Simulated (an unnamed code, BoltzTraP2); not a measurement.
# SnBr2: band edges, effective masses and transport

Wanted: the gap, valleys, effective masses and constant-relaxation-time transport of SnBr2.

Calculated with the unnamed code; DFT PBEsol, scalar-relativistic, plane waves, PAW.

## Step 1: The starting structure

Symmetry: P-3m1, No. 164, trigonal system. Conventional cell: a = 4.330 Å, b = 4.330 Å, c = 6.560 Å, α = 90.00°, β = 90.00°, γ = 120.00°. Sn has 6 Br at 3.01 Å nearest. Nearest to Br lie 3 Sn at 3.01 Å. Farther neighbours and most contacts between anions are not listed.

## Step 2: A first look on a coarse mesh

A coarse mesh with broad smearing shows cheaply whether there is a gap and how far the cell is from rest. The later settings follow from it.

input.yaml

```yaml
crystal:
  lattice:
    - [4.32981, 0.0, 0.0]
    - [-2.164905, 3.749725, 0.0]
    - [0.0, 0.0, 6.559905]
  atoms:
    - { symbol: Sn, position: [0.0, 0.0, 0.5] }
    - { symbol: Br, position: [0.666667, 0.333333, 0.244996] }
    - { symbol: Br, position: [0.333333, 0.666667, 0.755004] }
kpoints:
  mp_grid: { grid: [6, 6, 4] }
hamiltonian:
  xc: pbesol
scf:
  occupations: { method: gaussian, width: 0.1 }
output:
  forces: true
  stress: true
  eigenvalues: true
```

The run is started by

```sh
$ dft run input.yaml --threads 2 --pin off --max-ram 5120MiB --backend cpu --events-out ev --progress --plain --runs-dir out
```

Numbers of over 12 decimals in the logs are rounded to 6 here.

The log of the run:

```text
Warning: the atoms were moved onto the symmetric positions of the space group found under crystal.symmetry.tolerance 1.0e-5 (fractional; no operation is sought that the atoms, as they stand in a round, miss by more than twice it, and no atom is moved by as much as it), and the run uses the moved positions. Before a round's move an operation carried an atom to 4.33e-6 Å from where it should land, the largest such dist [...]
Engine: dft, aarch64-unknown-linux-gnu
Pseudopotentials: kind: paw
Pseudopotential: Sn, paw, valence charge 14, recommended cutoff 420 eV (normal), Sn.paw
Pseudopotential: Br, paw, valence charge 7, recommended cutoff 420 eV (normal), Br.paw
Functional definition: PBEsol
  exchange = pbesol_x
  correlation = pbesol_c
Crystal: 3 atoms, lattice volume = 106.504 Å³
Basis set: ecut = 420 eV, 2055 PW (Γ), exchange–correlation on 60×60×90 points (8 copies of the dense FFT grid, shifted against one another)
Bands: 18, of which v1, the nominal top of the filled ones, is band 14 counted from 1 (13 counted from 0)
Symmetry: 12 space group operations
Space group: P-3m1 (ITA 164), of the structure as read, at distance tolerance 4.7e-5 Å
k-points: 24 of 144
Non-local potential: Sn, projectors of the file, l = 0: 2, l = 1: 2, l = 2: 2, l = 3: 2
Non-local potential: Br, projectors of the file, l = 0: 2, l = 1: 2, l = 2: 2
PAW form: soft (Blöchl's): semilocal exchange-correlation on the pseudo side does not see the compensation charge
PAW frozen core: Sn, regenerated for the run's functional, and the local potential with it (the file was generated under x = pbe(κ = 0.804, μ = 0.219515), c = pbe(β = 0.066725))
PAW frozen core: Br, regenerated for the run's functional, and the local potential with it (the file was generated under x = pbe(κ = 0.804, μ = 0.219515), c = pbe(β = 0.066725))
PAW one-centre angular grid: Sn, 590 points (default); XC on 64 Gauss nodes
PAW one-centre angular grid: Br, 110 points (default); XC on 64 Gauss nodes
Initial density: superposition of atomic densities (neutral atoms: chi_scale 0, normalization atom), corrected by the library's trained network
Initial wavefunctions: pseudopotential atomic-orbital guess
Functional: x = pbesol(κ = 0.804, μ = 0.123457), c = pbesol(β = 0.046)
SCF iter   1: F=—  HF=-11424.914959 eV  |F-HF|=—  |Δ(HF+E_count)|=         —  Δρ=2.05e-3  dr2=6.60e-3  ethr=1.77e-3  ⟨swp⟩=6.7  Hψ=2444  notcnv=0
preconditioner: auto → Resta (q_TF=auto, 2.184 Å⁻¹)  ε∞=3.6  [insulator: Δε(μ)=1.797 eV  Ē_g=9.465 eV  σ=0.100 eV  W_gap=1.00  n_scr=22 (ndim 8)  ℏωp=15.3 eV  f_vac=0.086  D(μ)=0.00/eV (n_scr^D=0)  ε∞_Penn≈3.6]
SCF iter   2: F=—  HF=-11424.911899 eV  |F-HF|=—  |Δ(HF+E_count)|=   3.06e-3  Δρ=1.10e-3  dr2=1.22e-3  ethr=2.36e-5  ⟨swp⟩=2.6  Hψ=895  notcnv=0
SCF iter   3: F=—  HF=-11424.911818 eV  |F-HF|=—  |Δ(HF+E_count)|=   8.08e-5  Δρ=3.00e-4  dr2=7.89e-5  ethr=4.36e-6  ⟨swp⟩=2.3  Hψ=742  notcnv=0
SCF iter   4: F=—  HF=-11424.911804 eV  |F-HF|=—  |Δ(HF+E_count)|=   1.49e-5  Δρ=1.23e-4  dr2=1.30e-5  ethr=2.82e-7  ⟨swp⟩=2.0  Hψ=768  notcnv=0
SCF iter   5: F=—  HF=-11424.911816 eV  |F-HF|=—  |Δ(HF+E_count)|=   1.24e-5  Δρ=3.31e-5  dr2=1.19e-6  ethr=4.63e-8  ⟨swp⟩=2.0  Hψ=768  notcnv=0
SCF iter   6: F=-11424.911816 eV  HF=-11424.911816 eV  |F-HF|=1.27e-8  |Δ(HF+E_count)|=   6.36e-8  Δρ=8.22e-6  dr2=7.44e-8  ethr=3.57e-10  ⟨swp⟩=4.8  Hψ=2360  notcnv=0
SCF 1 converged in 6 iterations: F = -11424.911816 eV  dr2 = 7.44e-8
  greatest PAW one-centre occupation: 0.993 electrons in one spin orbital (limit 2), on the Sn atom at site 0 (counted from 0), in its partial waves of l = 2
SCF converged after 6 iterations
Free energy (F): -11424.911816 eV
Harris-Foulkes:  -11424.911816 eV  (|F-HF|=1.27e-8)
Internal energy: -11424.911816 eV  (E = F + TS)
E sigma→0 (E₀):  -11424.911816 eV
Fermi energy:    4.032501 eV
--- Per-component energies (eV) ---
  E_band       = -212.763545
  E_kinetic    = 449.550246
  E_local      = -1955.167382  (includes V_loc(G=0)·N_el)
  E_nonlocal   = 109.526023
  E_hartree    = 927.915972
  E_xc         = -901.988716
  E_vxc        = -303.545024  (∫ρ·V_xc dr)
  E_paw        = -8465.336663  (= ΣΔE_a)
  E_vpaw       = -368.958482  (= ΣTr[D̂ρ^β])
  E_aug_tail   = -0.000001  (compensation charges beyond the density's cutoff)
  E_ewald      = -1589.880677
  E_core_change = 0.469380  (= ΣΔE_core)
  E_smearing   = -0.000000  (= −TS)
  E_closure    = -0.000000  (closes the sum)
  Σ components = -11424.911816   (vs F -11424.911816, Δ=0.00e0)
--- Forces (eV/Å), atoms counted from 1 ---
  atom   1  Sn    -0.00000000     0.00000000     0.00000000
  atom   2  Br     0.00000000    -0.00000000     0.14092605
  atom   3  Br     0.00000000     0.00000000    -0.14092605
  max |Σ_I F_I| component: 2.78e-17 eV/Å
--- Stress (GPa, compression-positive) ---
       -0.889395       0.000000       0.000000
       -0.000000      -0.889395       0.000000
        0.000000       0.000000      -0.749655
  P = ⅓ Tr σ = -0.8428 GPa (-8.428 kbar)
--- Band table (eV; the first three rows and the last of 24) ---
  k-point 0: bands = [... 10 lower, 1.4007, 1.4007, 1.7672, 1.9807, 5.2072, 6.6441, 6.6441, 9.8526]
  k-point 1: bands = [... 10 lower, 1.3070, 1.4701, 1.4701, 2.5854, 5.0839, 6.5814, 6.5814, 10.1585]
  k-point 2: bands = [... 10 lower, 1.2792, 1.5082, 1.5082, 2.9153, 4.9440, 6.5209, 6.5209, 10.5320]
  k-point 23: bands = [... 10 lower, 0.0199, 1.6126, 1.6126, 3.1172, 6.5884, 6.5884, 7.3973, 10.9091]
```

Run time: 1.4 s. Hardware: 2 threads of Arm Neoverse V2, shared host; peak memory 0.35 GiB.

The column dr2 measures how far the density is from self-consistency, as an energy; F and HF (Harris–Foulkes) agree once it is small.

Numbers from this step:

```yaml
free_energy: -11424.9118 eV
pressure: -0.8428 GPa
energy_per_atom: -3808.3039 eV
volume_per_atom: 35.50 Å³
vbm_k: 0.3333, 0.3333, -0.5
cbm_k: 0, 0, -0.5
gap_on_the_ground_state_mesh: 1.827 eV
direct_gap_on_the_ground_state_mesh: 2.029 eV
```

Force by atom:

| atom | x (eV/Å) | y (eV/Å) | z (eV/Å) | size |
| --- | --- | --- | --- | --- |
| Sn1 | 0.000 | 0.000 | 0.000 | 0.000 |
| Br2 | 0.000 | 0.000 | 0.141 | 0.141 |
| Br3 | 0.000 | 0.000 | -0.141 | 0.141 |

The cell starts near rest (-0.8 GPa), and the mesh shows a gap of 1.83 eV.

## Step 3: Relaxing the structure

Gaps and masses hang on the geometry, which is therefore relaxed at this level first.

input.yaml, the sections that differ from step 2:

```yaml
kpoints:
  mp_grid: { grid: [9, 9, 4] }
scf:
  occupations: { method: gaussian, width: 0.02 }
relax:
  adjacent_minimum: "off"
  f_tol: 0.005
  max_steps: 80
  cell: { stress_tol: 0.05 }
# crystal, hamiltonian, output: as in step 2
```

The log of the run:

```text
[...]
Crystal: 3 atoms, lattice volume = 106.504 Å³
Basis set: ecut = 420 eV, 2055 PW (Γ), exchange–correlation on 60×60×90 points (8 copies of the dense FFT grid, shifted against one another)
Bands: 18, of which v1, the nominal top of the filled ones, is band 14 counted from 1 (13 counted from 0)
Symmetry: 12 space group operations
[...]
k-points: 43 of 324
[...]
SCF iter   1: F=—  HF=-11424.915127 eV  |F-HF|=—  |Δ(HF+E_count)|=         —  Δρ=2.04e-3  dr2=6.60e-3  ethr=1.77e-3  ⟨swp⟩=7.1  Hψ=4511  notcnv=0
[...]
SCF iter   6: F=-11424.911982 eV  HF=-11424.911982 eV  |F-HF|=2.43e-8  |Δ(HF+E_count)|=   9.99e-8  Δρ=7.50e-6  dr2=6.89e-8  ethr=3.57e-10  ⟨swp⟩=4.4  Hψ=3751  notcnv=0
SCF 1 converged in 6 iterations: F = -11424.911982 eV  dr2 = 6.89e-8
[...]
relax step   1: F+E_penalty+E_count = -11424.91198226 eV  Δ(F+E_penalty+E_count) = +0.000e0 eV  max|allowed force component| = 1.413e-1 eV/Å  Δτ_max = 0.0000 Å  P = -0.844 GPa  Ω = 106.504 Å³  (6 SCF iters, dr2 threshold 1.00e-7 eV, accepted)
Crystal: 3 atoms, lattice volume = 105.035 Å³
Basis set: ecut = 420 eV, 2007 PW (Γ), exchange–correlation on 60×60×90 points (8 copies of the dense FFT grid, shifted against one another)
[...]
iter 1 solved again at ethr=8.34e-6 eV; its pass at ethr=3.10e-3 eV (dr2=2.34e-3 eV) is discarded
[...]
SCF iter   5: F=-11424.919123 eV  HF=-11424.919122 eV  |F-HF|=2.15e-7  |Δ(HF+E_count)|=   1.23e-6  Δρ=9.83e-6  dr2=1.44e-7  ethr=1.07e-9  ⟨swp⟩=7.0  Hψ=4110  notcnv=0
SCF 2 converged in 5 iterations: F = -11424.919123 eV  dr2 = 1.44e-7
relax step   2: F+E_penalty+E_count = -11424.91912252 eV  Δ(F+E_penalty+E_count) = -7.140e-3 eV  max|allowed force component| = 4.515e-2 eV/Å  Δτ_max = 0.0309 Å  P = +0.072 GPa  Ω = 105.035 Å³  energy of the carried Pulay correction = +1.734e-4 eV  (5 SCF iters, dr2 threshold 3.00e-7 eV, accepted)
Crystal: 3 atoms, lattice volume = 104.454 Å³
Basis set: ecut = 420 eV, 1995 PW (Γ), exchange–correlation on 60×60×90 points (8 copies of the dense FFT grid, shifted against one another)
[...]
SCF iter   5: F=-11424.920059 eV  HF=-11424.920059 eV  |F-HF|=1.94e-8  |Δ(HF+E_count)|=   1.14e-7  Δρ=3.62e-6  dr2=1.51e-8  ethr=4.55e-10  ⟨swp⟩=6.1  Hψ=3595  notcnv=0
SCF 3 converged in 5 iterations: F = -11424.920059 eV  dr2 = 1.51e-8
relax step   3: F+E_penalty+E_count = -11424.92005863 eV  Δ(F+E_penalty+E_count) = -9.361e-4 eV  max|allowed force component| = 5.848e-3 eV/Å  Δτ_max = 0.0174 Å  P = -0.036 GPa  Ω = 104.454 Å³  energy of the carried Pulay correction = +2.426e-4 eV  (5 SCF iters, dr2 threshold 1.27e-7 eV, accepted)
[...]
relax step   4: F+E_penalty+E_count = -11424.92025352 eV  Δ(F+E_penalty+E_count) = -1.949e-4 eV  max|allowed force component| = 1.403e-3 eV/Å  Δτ_max = 0.0088 Å  P = -0.010 GPa  Ω = 103.907 Å³  energy of the carried Pulay correction = +3.082e-4 eV  (6 SCF iters, dr2 threshold 7.54e-9 eV, accepted)
[...]
SCF iter   1: F=—  HF=-11424.919937 eV  |F-HF|=—  |Δ(HF+E_count)|=         —  Δρ=1.96e-5  dr2=5.74e-8  ethr=3.40e-7  ⟨swp⟩=4.0  Hψ=7105  notcnv=0
eigensolver tolerance schedule: the retry pair's looser diagonalisation over-reported the residual by 1656.66 of it (diagonalisation noise at 0.22 of the residual, at the tolerance the schedule requests for it); recorded, not acted on — ethr = c·dr2/N_el stays at c = 1.0e-1
[...]
SCF iter   2: F=—  HF=-11424.919939 eV  |F-HF|=—  |Δ(HF+E_count)|=   1.96e-6  Δρ=9.83e-6  dr2=1.57e-8  ethr=2.05e-10  ⟨swp⟩=3.0  Hψ=1573  notcnv=0
[...]
SCF iter   4: F=-11424.919939 eV  HF=-11424.919939 eV  |F-HF|=3.64e-11  |Δ(HF+E_count)|=   1.96e-9  Δρ=1.45e-7  dr2=1.79e-11  ethr=1.00e-12  ⟨swp⟩=6.4  Hψ=4646  notcnv=0
SCF 5 converged in 4 iterations: F = -11424.919939 eV  dr2 = 1.79e-11
relax step   5: F+E_penalty+E_count = -11424.91993864 eV  Δ(F+E_penalty+E_count) = +3.149e-4 eV  max|allowed force component| = 1.356e-3 eV/Å  Δτ_max = 0.0000 Å  P = -0.010 GPa  Ω = 103.907 Å³  stress off target by 1.31e-2 GPa  SCF on the basis re-selected at this cell (its energy is not comparable with the rows above)  (4 SCF iters)
basis re-selected at this cell: Δ(F+E_penalty+E_count) = +3.149e-4 eV, ΔP = +0.000 GPa vs the last step (what re-selecting the basis moved, of the pressure what is left beyond the Pulay correction that the steps carried, after the strain that the cell walked since its last selection, with what the two solves' SCF thresholds leave and, on support functions, any second-order correction that the steps lacked; it is no m [...]
SCF converged after 4 iterations
Free energy (F): -11424.919939 eV
[...]
Internal energy: -11424.919939 eV  (E = F + TS)
E sigma→0 (E₀):  -11424.919939 eV
Fermi energy:    4.323615 eV
[...]
--- Forces (eV/Å), atoms counted from 1 ---
  atom   1  Sn    -0.00000000     0.00000000     0.00000000
  atom   2  Br     0.00000000     0.00000000     0.00135591
  atom   3  Br    -0.00000000    -0.00000000    -0.00135591
  max |Σ_I F_I| component: 2.65e-31 eV/Å
--- Stress (GPa, compression-positive) ---
       -0.007834       0.000000       0.000000
        0.000000      -0.007834       0.000000
       -0.000000       0.000000      -0.013112
  P = ⅓ Tr σ = -0.0096 GPa (-0.096 kbar)
--- Band table (eV; the first three rows and the last of 43) ---
  k-point 0: bands = [... 10 lower, 1.6074, 1.6074, 1.9650, 2.2591, 5.4730, 6.9603, 6.9603, 10.1779]
  k-point 1: bands = [... 10 lower, 1.5089, 1.6761, 1.6761, 2.8728, 5.3544, 6.8956, 6.8956, 10.4577]
  k-point 2: bands = [... 10 lower, 1.4808, 1.7146, 1.7146, 3.2204, 5.2168, 6.8332, 6.8332, 10.7765]
  k-point 42: bands = [... 10 lower, 0.1572, 1.8035, 1.8035, 3.4302, 6.8926, 6.8926, 7.7610, 11.1247]
--- Relaxed structure (4 steps of the walk, 4 accepted, 1 SCFs on fresh bases) ---
  F+E_penalty+E_count = -11424.91993864 eV   max|allowed force component| = 1.356e-3 eV/Å   (the final SCF, on the basis selected at the relaxed cell)
  cell:  # Å, volume = 103.9070 Å³
    - [4.284954, 0, -6.831295804588097e-18]
    - [-2.142477, 3.710879, 3.415647902294064e-18]
    - [-1.0349796923011527e-17, 0, 6.534641]
  atoms:
    - { symbol: Sn, position: [0, 0, 0.500000] }
    - { symbol: Br, position: [0.666667, 0.333333, 0.245710] }
    - { symbol: Br, position: [0.333333, 0.666667, 0.754290] }
```

The job ended after 12 s (2 threads; peak memory 0.4 GiB; 24 s of CPU time).

Step by step:

| step | energy less that of the first step (eV) | largest force component (eV/Å) | pressure (GPa) | volume (Å³) |
| --- | --- | --- | --- | --- |
| 1 | 0.0000 | 0.1413 | -0.84 | 106.50 |
| 2 | -0.0071 | 0.0452 | 0.07 | 105.04 |
| 3 | -0.0081 | 0.0058 | -0.04 | 104.45 |
| 4 | -0.0083 | 0.0014 | -0.01 | 103.91 |
| 5* | -0.0080 | 0.0014 | -0.01 | 103.91 |

Relaxation steps marked * repeat the geometry before them on a plane-wave basis chosen anew for their cell, so energy and pressure can jump there.

The run keeps the 12 symmetry operations that it works with, so distortions that break them were not tested.

| conventional cell, symmetrised | before | after | change |
| --- | --- | --- | --- |
| a (Å) | 4.330 | 4.285 | -1.0 % |
| b (Å) | 4.330 | 4.285 | -1.0 % |
| c (Å) | 6.560 | 6.535 | -0.4 % |
| volume (Å³/atom) | 35.50 | 34.64 | -2.4 % |

The relaxed structure:

```cif
data_structure
_symmetry_space_group_name_H-M 'P 1'
_symmetry_Int_Tables_number 1
_cell_length_a 4.2850
_cell_length_b 4.2850
_cell_length_c 6.5346
_cell_angle_alpha 90.000
_cell_angle_beta 90.000
_cell_angle_gamma 120.000
_cell_volume 103.91
loop_
_atom_site_label
_atom_site_type_symbol
_atom_site_fract_x
_atom_site_fract_y
_atom_site_fract_z
_atom_site_occupancy
Sn1 Sn 0.00000 0.00000 0.50000 1
Br2 Br 0.66667 0.33333 0.24571 1
Br3 Br 0.33333 0.66667 0.75429 1
```

Numbers from this step:

```
free energy                         : -11424.9199 eV
pressure                            : -0.009593 GPa
energy per atom                     : -3808.3066 eV
volume per atom                     : 34.64 Å³
gap on the ground-state mesh        : 1.787 eV
direct gap on the ground-state mesh : 1.996 eV
```

The relaxation ends with a largest force component of 0.0014 eV/Å and a pressure of -0.01 GPa.

[end of part 1 of 4]

[Launcher and loader lines and one remark on files are left out of these logs.]

[Logs are printed without paths, hosts, clocks, repeated set-up lines and the standing remarks that a program may print on its own settings, such as how far it seeks lower states.]

[Hosts, paths, dates, database ids (printed as entryN), source tags and the programs' standing remarks are cut or masked in the printed files.]
